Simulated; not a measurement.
# Cost against accuracy in the optics of MgBr2 (model structure), part 2 of 2

Aim: to see which settings the spectrum of MgBr2 (model structure) depends on, and what each costs. The cell was made here by substitution or stacking, whether or not such a phase is known.

DFT, PBE, plane-wave PAW, default files, scalar-relativistic, independent-particle optical response without local fields.

So far. Step 4 (Settings drawn wide): The static polarisability stays at 1.42 Å, the least direct gap stays at 4.76 eV, the onset stays at 4.76 eV and the strongest peak stays at 9.90 eV, at about the same cost. Step 5 (Spin-orbit coupling): The static polarisability stays at 1.42 Å, the least direct gap goes from 4.76 to 4.59 eV, the onset goes from 4.76 to 4.59 eV and the strongest peak hardly moves (9.899 to 9.891 eV), at 7.2 times the base run's time.

### 7. Open boundary along the normal

A sheet's results per area should not hang on the cell's height; this step tests that.

File input.yaml:

```yaml
crystal:
  lattice:
    - [3.8841361295, 2.9e-09, 0.0]
    - [1.9420680623, 3.3637605614, 0.0]
    - [0.0, 0.0, 18.01]
  atoms:
    - { symbol: Br, position: [0.6666666667, 0.6666666667, 0.4163261602] }
    - { symbol: Br, position: [0.3333333333, 0.3333333333, 0.5836738398] }
    - { symbol: Mg, position: [0.0, 0.0, 0.5] }
  periodic: [true, true, false]
kpoints:
  mp_grid: { grid: [8, 8, 1] }
scf:
  occupations: { method: fixed }
hamiltonian:
  xc: pbe
  pseudopotentials: { kind: paw }
output:
  optics:
    e_range: [0, 20]
    de: 0.05
    sigma: 0.15
    nscf_kmesh: { grid: [15, 15, 1] }
    bands: { spectra_wanted_up_to: 20 }
```

Command:

```console
> dft run input.yaml --threads 4 --pin off --max-ram 8192MiB --backend cpu --events-out ev --progress --plain --runs-dir out
```

Numbers of over 12 decimals in the logs are rounded to 6 here.

The log of the run:

```text
[...]
Crystal: 3 atoms, lattice volume = 389.710 Å³
Basis set: ecut = 420 eV, 7695 PW (Γ)
Bands: 16, of which v1, the nominal top of the filled ones, is band 12 counted from 1 (11 counted from 0)
[...]
k-points: 10 of 64
[...]
SCF 1 converged in 9 iterations: F = -7494.686664 eV  dr2 = 9.26e-13
[...]
SCF converged after 9 iterations
Free energy (F): -7494.686664 eV
[...]
Fermi energy:    -7.420942 eV
[...]
(head of the table of spectra)
# eps_inf(xx yy zz) = 1.598047 1.598047 1.541396
# eps_inf_bands = all
# eps_inf_summed_bands(xx yy zz) = 1.594773 1.594773 1.538120
# eps_inf_completed(xx yy zz) = 1.598047 1.598047 1.541396
# k_sum = mesh_cells
# eps2_relative_error = 0.0005
# eps_inf_relative_error = 0.0054
# f_sum_n_eff(xx yy zz) = 16.376055 16.376055 16.365744 of n_electrons = 24.000000
# f_sum_n_eff_momentum_only(xx yy zz) = 15.875543 15.875543 15.911456
# n_bands = 107
# n_bands_set_by = photon_energy
# valid_up_to_ev = 27.160245
# evaluated_top_ev = 105.450000
# all_electron_strengths = true
# band_completion = completed
# lanczos_steps = 3
# wanted_up_to_ev = 20.000000
# change_inside_cells = 0.0001 (estimated)
```

Run time: 37 s. Hardware: 4 threads of Intel Xeon Platinum 8259CL at 2.50GHz (Skylake/Cascade Lake), shared host; peak memory 1.8 GiB.

Read-outs, printed or worked out from the files:

- static polarisability along x: 1.420 Å
- onset (0.5 % absorbance, or the direct gap if higher): 4.765 eV
- strongest absorbance peak: 9.906 eV
- peak absorbance: 18.43 %
- least direct gap on the mesh: 4.765 eV
- bands summed: 107
- spectra valid up to: 27.16 eV
- program's estimate of the k-sum error in Im epsilon: 0.05 %
- electrons in the f-sum: 16.38

The absorbance of the free sheet has structure finer than the step of the table below, so its rows give means over 1 eV, whole bins alone (the curve runs from 0 to 20 eV). Peaks (eV: height): base run 7.2: 17.6, 8.6: 15.8, 9.2: 16.4, 9.9: 18.8; open boundary along the normal 7.2: 17.6, 8.6: 16.1, 9.9: 18.4, 12.7: 7.83.

The runs together. Absorbance of the free sheet against photon energy; means over each step:

```csv
photon energy (eV),base run (%),open boundary along the normal (%)
4,6.2e-4,6.2e-4
5,1.77,1.77
6,3.63,3.64
7,15.0,15.0
8,12.0,12.0
9,14.8,14.9
10,15.5,15.3
11,7.12,7.59
12,6.72,6.17
13,5.79,6.04
14,3.34,3.29
15,3.34,3.30
16,2.89,3.00
17,3.30,3.11
18,2.76,2.91
19,2.76,2.70
```

The static polarisability stays at 1.42 Å, the least direct gap stays at 4.76 eV, the onset stays at 4.76 eV and the strongest peak hardly moves (9.899 to 9.906 eV), at 2.0 times the base run's time.

### 8. Uniaxial strain, x +4.0 %

Deforming the cell changes overlaps and with them gaps and oscillator strengths.

input.yaml, the sections that differ from step 7:

```yaml
crystal:
  lattice:
    - [4.0395015747, 2.9e-09, 0.0]
    - [2.0197507848, 3.3637605614, 0.0]
    - [0.0, 0.0, 18.01]
  atoms:
    - { symbol: Br, position: [0.6666666667, 0.6666666667, 0.4163261602] }
    - { symbol: Br, position: [0.3333333333, 0.3333333333, 0.5836738398] }
    - { symbol: Mg, position: [0.0, 0.0, 0.5] }
output:
  optics:
    e_range: [0, 20]
    de: 0.05
    sigma: 0.15
    nscf_kmesh: { grid: [14, 14, 1] }
    bands: { spectra_wanted_up_to: 20 }
# kpoints, scf, hamiltonian: as in step 7
```

The log of the run:

```text
[...]
Crystal: 3 atoms, lattice volume = 244.718 Å³
Basis set: ecut = 420 eV, 4833 PW (Γ)
Bands: 16, of which v1, the nominal top of the filled ones, is band 12 counted from 1 (11 counted from 0)
[...]
k-points: 21 of 64
[...]
SCF 1 converged in 7 iterations: F = -7494.662086 eV  dr2 = 6.44e-12
[...]
SCF converged after 7 iterations
Free energy (F): -7494.662086 eV
[...]
Fermi energy:    -4.186481 eV
[...]
(head of the table of spectra)
# eps_inf(xx yy zz) = 1.982567 1.973568 1.878364
# eps_inf_bands = all
# eps_inf_summed_bands(xx yy zz) = 1.976890 1.967855 1.872642
# eps_inf_completed(xx yy zz) = 1.982567 1.973568 1.878364
# k_sum = mesh_cells
# eps2_relative_error = 0.0006
# eps_inf_relative_error = 0.0042
# f_sum_n_eff(xx yy zz) = 16.322793 16.315625 16.305969 of n_electrons = 24.000000
# f_sum_n_eff_momentum_only(xx yy zz) = 15.816222 15.814929 15.855268
# n_bands = 81
# n_bands_set_by = photon_energy
# valid_up_to_ev = 26.672213
# evaluated_top_ev = 104.850000
# all_electron_strengths = true
# band_completion = completed
# lanczos_steps = 5
# wanted_up_to_ev = 20.000000
# change_inside_cells = 0.0004 (estimated)
```

The job ended after 37 s (4 threads; peak memory 1.5 GiB; 2.3 min of CPU time).

Read-outs, printed or worked out from the files:

* static polarisability along x: 1.408 Å
* onset (0.5 % absorbance, or the direct gap if higher): 4.558 eV
* strongest absorbance peak: 7.129 eV
* peak absorbance: 17.71 %
* least direct gap on the mesh: 4.546 eV
* bands summed: 81
* spectra valid up to: 26.67 eV
* program's estimate of the k-sum error in Im epsilon: 0.06 %
* electrons in the f-sum: 16.32

The atoms keep their fractional positions in the strained cell; they aren't relaxed.

The static polarisability goes from 1.42 to 1.41 Å, the least direct gap goes from 4.76 to 4.55 eV, the onset goes from 4.76 to 4.56 eV and the strongest peak, at 9.90 eV before, now lies at 7.13 eV, at 2.0 times the base run's time.

### 9. Cost and result

Missteps, static runs and runs along another axis are left out of this table.

Times are for 4 threads of Intel Xeon Platinum 8259CL at 2.50GHz (Skylake/Cascade Lake), shared host. Results by setting:

```
no.                             run  strongest absorbance peak (eV)  least direct gap on the mesh (eV)  onset (0.5 % absorbance, or the direct gap if higher) (eV)  static polarisability along x (Å)     time  memory (GiB)
  1                        spectrum                           9.899                              4.765                                                       4.765                              1.420     19 s           1.4
  2             settings drawn wide                           9.899                              4.765                                                       4.765                              1.420     19 s           1.4
  3             spin-orbit coupling                           9.891                              4.589                                                       4.589                              1.423  2.2 min           2.4
  4  open boundary along the normal                           9.906                              4.765                                                       4.765                              1.420     37 s           1.8
  5       uniaxial strain, x +4.0 %                           7.129                              4.546                                                       4.558                              1.408     37 s           1.5
```

### 10. What came out

```
static polarisability along x                         : 1.42 Å
onset (0.5 % absorbance, or the direct gap if higher) : 4.76 eV
strongest absorbance peak                             : 9.90 eV
peak absorbance                                       : 18.8 %
```

What this shows: The static polarisability changes by under 1 % in “uniaxial strain, x +4.0 %”, “spin-orbit coupling”, “open boundary along the normal” and “settings drawn wide”. Lines 0.15 eV wide carry a tail of absorption under the direct gap, past the threshold already at 4.67 eV. Excitons and phonon-assisted transitions are missing, and so are local fields; PBE gaps are as a rule too small, which pulls the onset down and the polarisability up. In the base run ε includes the program's bounded estimate of what the bands above those summed add. In the base run the cell is 18.0 Å high, and the in-plane polarisability is (ε − 1) times that height over 4π; a run in another cell uses its own height.

[Logs are printed without paths, hosts, clocks, repeated set-up lines and the standing remarks that a program may print on its own settings, such as how far it seeks lower states.]

[Hosts, paths, dates, database ids (printed as entryN), source tags and the programs' standing remarks are cut or masked in the printed files.]
